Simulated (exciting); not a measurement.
Consider CaF2 (Fluorite), space group Fm-3m.

```xyz
3
Lattice="0.0000 2.7310 2.7310 2.7310 0.0000 2.7310 2.7310 2.7310 0.0000" Properties=species:S:1:pos:R:3 pbc="T T T"
Ca    0.0000    0.0000    0.0000
F     4.0965    4.0965    4.0965
F     1.3655    1.3655    1.3655
```

Absorber: atom 1, with 8 F at 2.37 Å (cubic, site symmetry m-3m). Method: exciting, all-electron LAPW+lo, PBEsol, spinor conduction states, exchange and screened direct term (singlet BSE), 2×2×2 shifted k points, 26 conduction spinor bands, |G+q| up to 4.5 bohr⁻¹ (5.4 in the exchange term), full RPA screening with nempty = 43, Lorentzian half width 0.25 eV.

**Question.** What does the Ca L₂,₃ spectrum look like, and is there a bound core exciton?

Bound core exciton? Yes on this mesh: the first bright state (over 5 % of the brightest) lies at -7.17 eV from the Kohn–Sham onset and at -8.23 eV from the lowest bare transition of its own mesh; weaker or dark states reach down to -7.60 eV. Maxima (height): -7.2 eV (0.12), -5.6 eV (0.85), -3.4 eV (0.23) and -2.2 eV (1.00).

Energy from the Kohn–Sham onset, core level to the lowest empty state found on the meshes used; Im ε in relative units:

| E (eV) | Im ε |
| --- | --- |
| -8.50 | 0.01 |
| -8.25 | 0.02 |
| -8.00 | 0.02 |
| -7.75 | 0.03 |
| -7.50 | 0.06 |
| -7.25 | 0.10 |
| -7.00 | 0.10 |
| -6.75 | 0.07 |
| -6.50 | 0.09 |
| -6.25 | 0.13 |
| -6.00 | 0.24 |
| -5.75 | 0.59 |
| -5.50 | 0.76 |
| -5.25 | 0.32 |
| -5.00 | 0.15 |
| -4.75 | 0.09 |
| -4.50 | 0.06 |
| -4.25 | 0.06 |
| -4.00 | 0.07 |
| -3.75 | 0.11 |
| -3.50 | 0.22 |
| -3.25 | 0.17 |
| -3.00 | 0.13 |
| -2.75 | 0.17 |
| -2.50 | 0.33 |
| -2.25 | 0.82 |
| -2.00 | 0.80 |
| -1.75 | 0.32 |
| -1.50 | 0.15 |
| -1.25 | 0.08 |
| -1.00 | 0.06 |
| -0.75 | 0.04 |
| -0.50 | 0.04 |
| -0.25 | 0.03 |
| 0.00 | 0.03 |
| 0.25 | 0.02 |
| 0.50 | 0.02 |
| 0.75 | 0.02 |
| 1.00 | 0.02 |
| 1.25 | 0.02 |
| 1.50 | 0.02 |
| 1.75 | 0.01 |
| 2.00 | 0.01 |
| 2.25 | 0.01 |
| 2.50 | 0.01 |
| 2.75 | 0.01 |
| 3.00 | 0.01 |
| 3.25 | 0.02 |
| 3.50 | 0.02 |
| 3.75 | 0.02 |
| 4.00 | 0.02 |
| 4.25 | 0.02 |
| 4.50 | 0.02 |
| 4.75 | 0.01 |
| 5.00 | 0.02 |
| 5.25 | 0.02 |
| 5.50 | 0.02 |
| 5.75 | 0.02 |
| 6.00 | 0.02 |
| 6.25 | 0.01 |
| 6.50 | 0.01 |
| 6.75 | 0.01 |
| 7.00 | 0.02 |
| 7.25 | 0.02 |
| 7.50 | 0.02 |
| 7.75 | 0.02 |
| 8.00 | 0.02 |
| 8.25 | 0.02 |
| 8.50 | 0.02 |
| 8.75 | 0.03 |
| 9.00 | 0.02 |
| 9.25 | 0.02 |
| 9.50 | 0.02 |
| 9.75 | 0.02 |
| 10.00 | 0.02 |
| 10.25 | 0.02 |
| 10.50 | 0.02 |
| 10.75 | 0.02 |
| 11.00 | 0.02 |
| 11.25 | 0.02 |
| 11.50 | 0.02 |
| 11.75 | 0.03 |
| 12.00 | 0.03 |
| 12.25 | 0.03 |
| 12.50 | 0.03 |
| 12.75 | 0.03 |
| 13.00 | 0.02 |
| 13.25 | 0.02 |
| 13.50 | 0.03 |
| 13.75 | 0.03 |
| 14.00 | 0.02 |
| 14.25 | 0.02 |
| 14.50 | 0.02 |
| 14.75 | 0.02 |
| 15.00 | 0.02 |
| 15.25 | 0.02 |
| 15.50 | 0.02 |

Binding energies aren't converged on 8 k points, and the weak maxima beyond the white lines are largely noise of the mesh. The multiplet shape isn't converged in the kernel cutoffs, and the cutoff of the direct term wasn't varied. Measured L₃ and L₂ lines of such d⁰ ions are about equally strong. The zero comes from the unshifted 4×4×4 ground-state mesh; it is exact only where the band minimum lies on that mesh. The Kohn–Sham onset, 329 eV, is no photon energy (tabulated edge of the element: 346.2 eV): the scale needs a rigid shift. No quasiparticle correction widens the gap or stretches the bands. Charge-transfer satellites and vibrations lie outside this two-particle theory. The structure is a published determination, not relaxed.

Wall times in the study that this comes from, which may hold more runs than are used here (exciting, PBEsol, LAPW, spin-orbit, CaF2, 3 atoms), all on 4 MPI ranks of Arm Neoverse V1, shared host:

| run | k-mesh | empty bands | runs | wall time |
| --- | --- | --- | --- | --- |
| SCF | 4×4×4 | – | 2 | 40 to 42 s each |
| core-level BSE | 2×2×2 | 26 | 1 | 46 min |

Each time is that of one step. Some steps read the files of earlier runs, which need not all be listed here.

[Banner, clock and machine lines of the logs are left out without a mark of their own.]

[Logs are printed without paths, hosts, clocks, repeated set-up lines and the standing remarks that a program may print on its own settings, such as how far it seeks lower states.]

[Hosts, paths, dates, database ids (printed as entryN), source tags and the programs' standing remarks are cut or masked in the printed files.]
